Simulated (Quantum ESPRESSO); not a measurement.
# Carriers in MgS

Wanted: the gap, valleys, effective masses and constant-relaxation-time transport of MgS.

Calculated with Quantum ESPRESSO 7.5; DFT LDA, scalar-relativistic, plane waves, GBRV ultrasoft pseudopotentials.

This is a report of a sequence of runs, with most program output left out.

**1. The structure**

Symmetry: P6_3mc, No. 186, hexagonal system. Conventional cell: a = 4.035 Å, b = 4.035 Å, c = 6.432 Å, α = 90.00°, β = 90.00°, γ = 120.00°. Mg has 4 S at 2.45 to 2.47 Å nearest. S has 4 Mg at 2.45 to 2.47 Å nearest. Farther neighbours and most contacts between anions are not listed.

**2. A first look on a coarse mesh**

A cheap first run: it tells metal from semiconductor and sets the mesh and the occupations of what follows.

Contents of probe.in:

```
 &control
    calculation='scf',
    prefix='x',
    outdir='./tmp',
    pseudo_dir='./pseudo',
    tprnfor=.true.,
    tstress=.true.,
    verbosity='high',
 /
 &system
    ibrav=0,
    nat=4,
    ntyp=2,
    ecutwfc=45.0,
    ecutrho=270.0,
    occupations='smearing',
    smearing='gaussian',
    degauss=0.01,
 /
 &electrons
    conv_thr=1.0d-07,
    mixing_beta=0.7,
    electron_maxstep=100,
 /
ATOMIC_SPECIES
 Mg     24.3050  Mg.upf
 S      32.0600  S.upf
CELL_PARAMETERS angstrom
     4.034621936    0.000000000    0.000000000
    -2.017310968    3.494085092    0.000000000
     0.000000000    0.000000000    6.432294000
ATOMIC_POSITIONS crystal
 Mg     0.666666667   0.333333333   0.495755000
 Mg     0.333333333   0.666666667   0.995755000
 S      0.333333333   0.666666667   0.379244000
 S      0.666666667   0.333333333   0.879244000
K_POINTS automatic
 6 6 4 0 0 0
```

Started as:

```sh
$ OMP_NUM_THREADS=1 mpirun -n 4 pw.x -nk 4 -in probe.in > probe.out
```

Elapsed: 8 s, on 4 MPI ranks of Arm Neoverse V1, shared host; peak memory 0.14 GiB; 32 s of CPU time.

Numbers from this step:

| Property | Result |
| --- | --- |
| free energy | -4064.3913 eV |
| energy per atom | -1016.0978 eV |
| volume per atom | 22.67 Å³ |
| pressure | -2.175 GPa |
| gap on the ground-state mesh | 3.148 eV |

Force by atom:

| atom | x (eV/Å) | y (eV/Å) | z (eV/Å) | size |
| --- | --- | --- | --- | --- |
| Mg1 | 0.0000 | 0.0000 | 0.0512 | 0.0512 |
| Mg2 | 0.0000 | 0.0000 | 0.0512 | 0.0512 |
| S3 | 0.0000 | 0.0000 | -0.0512 | 0.0512 |
| S4 | 0.0000 | 0.0000 | -0.0512 | 0.0512 |

The cell starts stretched (-2.2 GPa), and the mesh shows a gap of 3.15 eV.

**3. Relaxation**

Gaps and masses hang on the geometry, which is therefore relaxed at this level first.

relax.in, as its differences from probe.in of step 2:

```diff
@@ -1,3 +1,3 @@
  &control
-    calculation='scf',
+    calculation='vc-relax',
     prefix='x',
@@ -7,3 +7,5 @@
     tstress=.true.,
-    verbosity='high',
+    forc_conv_thr=2.0d-05,
+    etot_conv_thr=1.0d-07,
+    nstep=40,
  /
@@ -15,10 +17,14 @@
     ecutrho=270.0,
-    occupations='smearing',
-    smearing='gaussian',
-    degauss=0.01,
+    occupations='fixed',
+    nbnd=18,
  /
  &electrons
-    conv_thr=1.0d-07,
+    conv_thr=1.0d-11,
     mixing_beta=0.7,
     electron_maxstep=100,
+ /
+ &ions
+ /
+ &cell
+    press_conv_thr=0.1,
  /
```

Started as:

```sh
$ OMP_NUM_THREADS=1 mpirun -n 4 pw.x -nk 4 -in relax.in > relax.out
```

The job ended after 99 s (4 MPI ranks; peak memory 0.15 GiB).

The steps of the relaxation:

| step | energy less that of the first step (eV) | largest force (eV/Å) | volume (Å³) |
| --- | --- | --- | --- |
| 1 | 0.0000 | 0.0515 | 90.68 |
| 2 | -0.0114 | 0.0377 | 89.70 |
| 3 | -0.0214 | 0.0148 | 88.24 |
| 4 | -0.0230 | 0.0001 | 87.33 |
| 5 | -0.0230 | 0.0013 | 87.37 |
| 6 | -0.0230 | 0.0022 | 87.38 |
| 7 | -0.0230 | 0.0033 | 87.38 |
| 8 | -0.0230 | 0.0043 | 87.38 |
| 9 | -0.0230 | 0.0044 | 87.38 |
| 10 | -0.0230 | 0.0031 | 87.37 |
| 11 | -0.0230 | 0.0009 | 87.37 |
| 12 | -0.0230 | 0.0001 | 87.37 |
| 13 | -0.0219 | 0.0001 | 87.37 |

| conventional cell, symmetrised | before | after | change |
| --- | --- | --- | --- |
| a (Å) | 4.035 | 3.984 | -1.3 % |
| b (Å) | 4.035 | 3.984 | -1.3 % |
| c (Å) | 6.432 | 6.356 | -1.2 % |
| volume (Å³/atom) | 22.67 | 21.84 | -3.6 % |

The relaxed structure:

```xyz
4
Lattice="3.9841 0.0000 0.0000 -1.9920 3.4503 0.0000 0.0000 0.0000 6.3563" Properties=species:S:1:pos:R:3 pbc="T T T"
Mg    1.9920    1.1501    3.1561
Mg    0.0000    2.3002    6.3343
S     0.0000    2.3002    2.4056
S     1.9920    1.1501    5.5837
```

Numbers from this step:

```yaml
free_energy: -4064.4133 eV
energy_per_atom: -1016.1033 eV
volume_per_atom: 21.84 Å³
pressure: 0.005333 GPa
gap_on_the_ground_state_mesh: 3.349 eV
```

The relaxation ends with a largest force of 7.6e-5 eV/Å.

**4. Ground state**

The self-consistent density of the unstrained cell, on which its band runs build.

Contents of scf.in:

```
 &control
    calculation='scf',
    prefix='x',
    outdir='./tmp',
    pseudo_dir='./pseudo',
    tprnfor=.true.,
    tstress=.true.,
 /
 &system
    ibrav=0,
    nat=4,
    ntyp=2,
    ecutwfc=45.0,
    ecutrho=270.0,
    occupations='fixed',
    nbnd=18,
 /
 &electrons
    conv_thr=1.0d-12,
    mixing_beta=0.7,
    electron_maxstep=100,
 /
ATOMIC_SPECIES
 Mg     24.3050  Mg.upf
 S      32.0600  S.upf
CELL_PARAMETERS angstrom
     3.984064570    0.000000000    0.000000000
    -1.992032285    3.450301127    0.000000000
     0.000000000    0.000000000    6.356290860
ATOMIC_POSITIONS crystal
 Mg     0.666666667   0.333333333   0.496539184
 Mg     0.333333333   0.666666667   0.996539184
 S      0.333333333   0.666666667   0.378459815
 S      0.666666667   0.333333333   0.878459816
K_POINTS automatic
 6 6 4 0 0 0
```

Started as:

```sh
$ OMP_NUM_THREADS=1 mpirun -n 4 pw.x -nk 4 -in scf.in > scf.out
```

Wall time 13 s (4 MPI ranks); peak memory 0.14 GiB; 53 s of CPU time.

At this level the gap is 3.35 eV on the k-mesh of the self-consistent run, which can miss the band edges.

**5. Band mesh and path**

Transport needs the bands over the whole zone. They are solved at fixed density on 18×18×10 points, with empty bands.

nscf.in, as its differences from scf.in of step 4:

```diff
@@ -1,3 +1,4 @@
  &control
-    calculation='scf',
+  verbosity = 'high'
+    calculation='nscf',
     prefix='x',
@@ -5,6 +6,5 @@
     pseudo_dir='./pseudo',
-    tprnfor=.true.,
-    tstress=.true.,
  /
  &system
+  nbnd = 26
     ibrav=0,
@@ -15,5 +15,6 @@
     occupations='fixed',
-    nbnd=18,
  /
  &electrons
+  diago_full_acc = .true.
+  diago_thr_init = 1.0d-9
     conv_thr=1.0d-12,
@@ -35,2 +36,2 @@
 K_POINTS automatic
- 6 6 4 0 0 0
+ 18 18 10 0 0 0
```

Started as:

```sh
$ OMP_NUM_THREADS=1 mpirun -n 4 pw.x -nk 4 -in nscf.in > nscf.out
```

Elapsed: 72 s, on 4 MPI ranks; peak memory 0.09 GiB.

This step gave:

```yaml
gap_on_the_band_mesh: 3.349 eV
```

**6. Bands along a path**

The levels are followed along a path through the zone.

A path through the symmetry points, for the eye.

bands.in, as its differences from nscf.in of step 5:

```diff
@@ -2,3 +2,3 @@
   verbosity = 'high'
-    calculation='nscf',
+    calculation='bands',
     prefix='x',
@@ -35,3 +35,12 @@
  S      0.666666667   0.333333333   0.878459816
-K_POINTS automatic
- 18 18 10 0 0 0
+K_POINTS crystal
+ 75
+   0.000000000  0.000000000  0.000000000 1
+   0.062500000  0.000000000  0.000000000 1
+   0.125000000  0.000000000  0.000000000 1
+   0.187500000  0.000000000  0.000000000 1
+   0.250000000  0.000000000  0.000000000 1
+   0.312500000  0.000000000  0.000000000 1
+   0.375000000  0.000000000  0.000000000 1
+   0.437500000  0.000000000  0.000000000 1
+      [... 67 more points cut here ...]
```

Started as:

```sh
$ OMP_NUM_THREADS=1 mpirun -n 4 pw.x -nk 4 -in bands.in > bands.out
```

The job ended after 27 s (4 MPI ranks; peak memory 0.09 GiB).

Electronic bands along the path, in eV, zero at the Fermi or highest occupied level of the dense run; v1 is the highest filled band, c1 the lowest empty one:

| point | v4 | v3 | v2 | v1 | c1 | c2 | c3 | c4 |
| --- | --- | --- | --- | --- | --- | --- | --- | --- |
| Γ | -0.59 | -0.14 | -0.14 | 0.00 | 3.35 | 4.56 | 7.36 | 7.36 |
| halfway | -1.59 | -0.99 | -0.30 | -0.29 | 4.90 | 5.37 | 6.45 | 7.17 |
| M | -2.00 | -1.30 | -1.01 | -0.48 | 4.51 | 5.02 | 5.70 | 7.34 |
| halfway | -1.91 | -1.75 | -1.09 | -0.96 | 4.86 | 5.50 | 6.37 | 7.44 |
| K | -2.41 | -1.44 | -1.44 | -1.44 | 4.58 | 6.88 | 7.30 | 7.30 |
| halfway | -2.05 | -1.11 | -0.57 | -0.39 | 5.47 | 6.03 | 6.20 | 6.35 |
| Γ | -0.59 | -0.14 | -0.14 | 0.00 | 3.35 | 4.56 | 7.36 | 7.36 |
| halfway | -0.53 | -0.53 | -0.21 | -0.21 | 4.06 | 4.72 | 7.32 | 7.32 |
| A | -0.37 | -0.37 | -0.37 | -0.37 | 4.84 | 4.84 | 7.50 | 7.50 |
| halfway | -0.96 | -0.96 | -0.67 | -0.67 | 5.21 | 5.21 | 6.70 | 6.70 |
| L | -0.93 | -0.93 | -0.85 | -0.85 | 4.45 | 4.45 | 6.15 | 6.15 |
| halfway | -1.60 | -1.60 | -0.62 | -0.62 | 5.01 | 5.01 | 6.53 | 6.53 |
| H | -2.13 | -2.13 | -0.55 | -0.55 | 5.65 | 5.65 | 6.21 | 6.21 |
| halfway | -1.09 | -1.09 | -0.76 | -0.76 | 5.43 | 5.43 | 6.82 | 6.82 |
| A | -0.37 | -0.37 | -0.37 | -0.37 | 4.84 | 4.84 | 7.50 | 7.50 |
| jump to L | -0.93 | -0.93 | -0.85 | -0.85 | 4.45 | 4.45 | 6.15 | 6.15 |
| halfway | -1.55 | -1.20 | -0.74 | -0.62 | 4.31 | 4.67 | 6.56 | 6.65 |
| M | -2.00 | -1.30 | -1.01 | -0.48 | 4.51 | 5.02 | 5.70 | 7.34 |
| jump to H | -2.13 | -2.13 | -0.55 | -0.55 | 5.65 | 5.65 | 6.21 | 6.21 |
| halfway | -2.51 | -1.67 | -0.94 | -0.94 | 5.10 | 6.30 | 6.30 | 6.82 |
| K | -2.41 | -1.44 | -1.44 | -1.44 | 4.58 | 6.88 | 7.30 | 7.30 |

On this path the gap is direct, 3.35 eV, with the valence top at Γ and the conduction bottom at Γ.

**7. Search between mesh points**

An extremum need not lie on a mesh point. Small steps around each candidate give slope and curvature, and a Newton step moves towards the true extremum.

Changes to bands.in since step 6:

```diff
@@ -36,11 +36,21 @@
 K_POINTS crystal
- 75
-   0.000000000  0.000000000  0.000000000 1
-   0.062500000  0.000000000  0.000000000 1
-   0.125000000  0.000000000  0.000000000 1
-   0.187500000  0.000000000  0.000000000 1
-   0.250000000  0.000000000  0.000000000 1
-   0.312500000  0.000000000  0.000000000 1
-   0.375000000  0.000000000  0.000000000 1
-   0.437500000  0.000000000  0.000000000 1
-      [... 67 more points cut here ...]
+ 19
+   0.000000000 -0.500000000  0.300000000 1
+   0.031339539 -0.515669770  0.300000000 1
+   0.000000000 -0.472859163  0.300000000 1
+   0.000000000 -0.500000000  0.350000000 1
+   0.022160401 -0.491888730  0.300000000 1
+   0.022160401 -0.530271671  0.300000000 1
+   0.022160401 -0.511080201  0.335355339 1
+   0.022160401 -0.511080201  0.264644661 1
+   0.000000000 -0.480808530  0.335355339 1
+   0.000000000 -0.480808530  0.264644661 1
+  -0.031339539 -0.484330230  0.300000000 1
+   0.000000000 -0.527140837  0.300000000 1
+   0.000000000 -0.500000000  0.250000000 1
+  -0.022160401 -0.508111270  0.300000000 1
+  -0.022160401 -0.469728329  0.300000000 1
+  -0.022160401 -0.488919800  0.264644661 1
+  -0.022160401 -0.488919800  0.335355339 1
+   0.000000000 -0.519191470  0.264644661 1
+   0.000000000 -0.519191470  0.335355339 1
```

Run time: 8.4 s. Hardware: 4 MPI ranks; peak memory 0.09 GiB.

**8. Locating the extrema**

Contents of bands.in:

```
 &control
  verbosity = 'high'
    calculation='bands',
    prefix='x',
    outdir='./tmp',
    pseudo_dir='./pseudo',
 /
 &system
  nbnd = 26
    ibrav=0,
    nat=4,
    ntyp=2,
    ecutwfc=45.0,
    ecutrho=270.0,
    occupations='fixed',
 /
 &electrons
  diago_full_acc = .true.
  diago_thr_init = 1.0d-9
    conv_thr=1.0d-12,
    mixing_beta=0.7,
    electron_maxstep=100,
 /
ATOMIC_SPECIES
 Mg     24.3050  Mg.upf
 S      32.0600  S.upf
CELL_PARAMETERS angstrom
     3.984064570    0.000000000    0.000000000
    -1.992032285    3.450301127    0.000000000
     0.000000000    0.000000000    6.356290860
ATOMIC_POSITIONS crystal
 Mg     0.666666667   0.333333333   0.496539184
 Mg     0.333333333   0.666666667   0.996539184
 S      0.333333333   0.666666667   0.378459815
 S      0.666666667   0.333333333   0.878459816
K_POINTS crystal
 19
   0.000000000 -0.500000000  0.341303885 1
   0.010446513 -0.505223257  0.341303885 1
   0.000000000 -0.490953054  0.341303885 1
   0.000000000 -0.500000000  0.357970551 1
   0.007386800 -0.497296243  0.341303885 1
   0.007386800 -0.510090557  0.341303885 1
   0.007386800 -0.503693400  0.353088998 1
   0.007386800 -0.503693400  0.329518772 1
   0.000000000 -0.493602843  0.353088998 1
   0.000000000 -0.493602843  0.329518772 1
  -0.010446513 -0.494776743  0.341303885 1
   0.000000000 -0.509046946  0.341303885 1
   0.000000000 -0.500000000  0.324637218 1
  -0.007386800 -0.502703757  0.341303885 1
  -0.007386800 -0.489909443  0.341303885 1
  -0.007386800 -0.496306600  0.329518772 1
  -0.007386800 -0.496306600  0.353088998 1
   0.000000000 -0.506397157  0.329518772 1
   0.000000000 -0.506397157  0.353088998 1
```

Elapsed: 8.7 s, on 4 MPI ranks; peak memory 0.09 GiB.

**9. Curvature at the band edges**

The curvature is taken from levels at small steps around each extremum, in 13 directions and at two step lengths.

Contents of bands.in:

```
 &control
  verbosity = 'high'
    calculation='bands',
    prefix='x',
    outdir='./tmp',
    pseudo_dir='./pseudo',
 /
 &system
  nbnd = 26
    ibrav=0,
    nat=4,
    ntyp=2,
    ecutwfc=45.0,
    ecutrho=270.0,
    occupations='fixed',
 /
 &electrons
  diago_full_acc = .true.
  diago_thr_init = 1.0d-9
    conv_thr=1.0d-12,
    mixing_beta=0.7,
    electron_maxstep=100,
 /
ATOMIC_SPECIES
 Mg     24.3050  Mg.upf
 S      32.0600  S.upf
CELL_PARAMETERS angstrom
     3.984064570    0.000000000    0.000000000
    -1.992032285    3.450301127    0.000000000
     0.000000000    0.000000000    6.356290860
ATOMIC_POSITIONS crystal
 Mg     0.666666667   0.333333333   0.496539184
 Mg     0.333333333   0.666666667   0.996539184
 S      0.333333333   0.666666667   0.378459815
 S      0.666666667   0.333333333   0.878459816
K_POINTS crystal
 159
   0.000000000  0.000000000  0.000000000 1
   0.005072669 -0.002536334  0.000000000 1
   0.000000000  0.004393060  0.000000000 1
   0.000000000  0.000000000  0.008093081 1
   0.003586918  0.001312903  0.000000000 1
   0.003586918 -0.004899822  0.000000000 1
   0.003586918 -0.001793459  0.005722672 1
   0.003586918 -0.001793459 -0.005722672 1
      [... 151 more points cut here ...]
```

The job ended after 55 s (4 MPI ranks; peak memory 0.09 GiB; 3.6 min of CPU time).

Numbers from this step:

```
gap                             : 3.349 eV
least direct gap at the extrema : 3.349 eV
```

Principal masses from central differences at 0.008 and 0.03 1/Å; none where several bands meet, where no mass tensor could be fitted or where the gap at the point is too small for a parabola; 0.04 and 0.08 1/Å away from Γ, extrapolated to zero step, since the plane-wave count jumps with k. Band extrema:

| band | point | k1 | k2 | k3 | valleys in the zone | degeneracy | E - E_VBM (eV) | direct gap there (eV) | m1 (m_e) | m2 (m_e) | m3 (m_e) | DOS mass of one valley (m_e) | conductivity mass (m_e) | non-parabolicity (1/eV) |
| --- | --- | --- | --- | --- | --- | --- | --- | --- | --- | --- | --- | --- | --- | --- |
| conduction | Γ | 0 | 0 | 0 | 1 | 1 | 3.349 | 3.349 | 0.244 | 0.253 | 0.253 | 0.25 | 0.25 | - |
| conduction | (0,-0.5,0.34) | 0 | 0.5 | 0.3412 | 6 | 1 | 4.222 | 4.905 | 0.353 | 0.39 | 0.971 | 0.511 | 0.467 | - |
| valence | Γ | 0 | 0 | 0 | 1 | 1 | 0 | 3.349 | 0.24 | 3.46 | 3.46 | 1.42 | 0.632 | - |

Cartesian directions of the cell. Directional masses, by row:

| band | point | branch from the edge | offset from the edge (eV) | m along 100 (m_e) | m along 010 (m_e) | m along 001 (m_e) | m along 110 (m_e) | m along 101 (m_e) | m along 011 (m_e) | m along 111 (m_e) |
| --- | --- | --- | --- | --- | --- | --- | --- | --- | --- | --- |
| conduction | Γ | 1 | 0 | 0.253 | 0.253 | 0.244 | 0.253 | 0.248 | 0.248 | 0.25 |
| conduction | (0,-0.5,0.34) | 1 | 0 | 0.39 | 0.971 | 0.353 | 0.556 | 0.371 | 0.518 | 0.467 |
| valence | Γ | 1 | 0 | 3.26 | 3.26 | 0.239 | 3.26 | 0.446 | 0.446 | 0.647 |

The refined gap is 3.349 eV, within a few meV of the value on the ground-state mesh.

[end of part 1 of 2]

[Launcher and loader lines and one remark on files are left out of these logs.]

[Logs are printed without paths, hosts, clocks, repeated set-up lines and the standing remarks that a program may print on its own settings, such as how far it seeks lower states.]

[Hosts, paths, dates, database ids (printed as entryN), source tags and the programs' standing remarks are cut or masked in the printed files.]
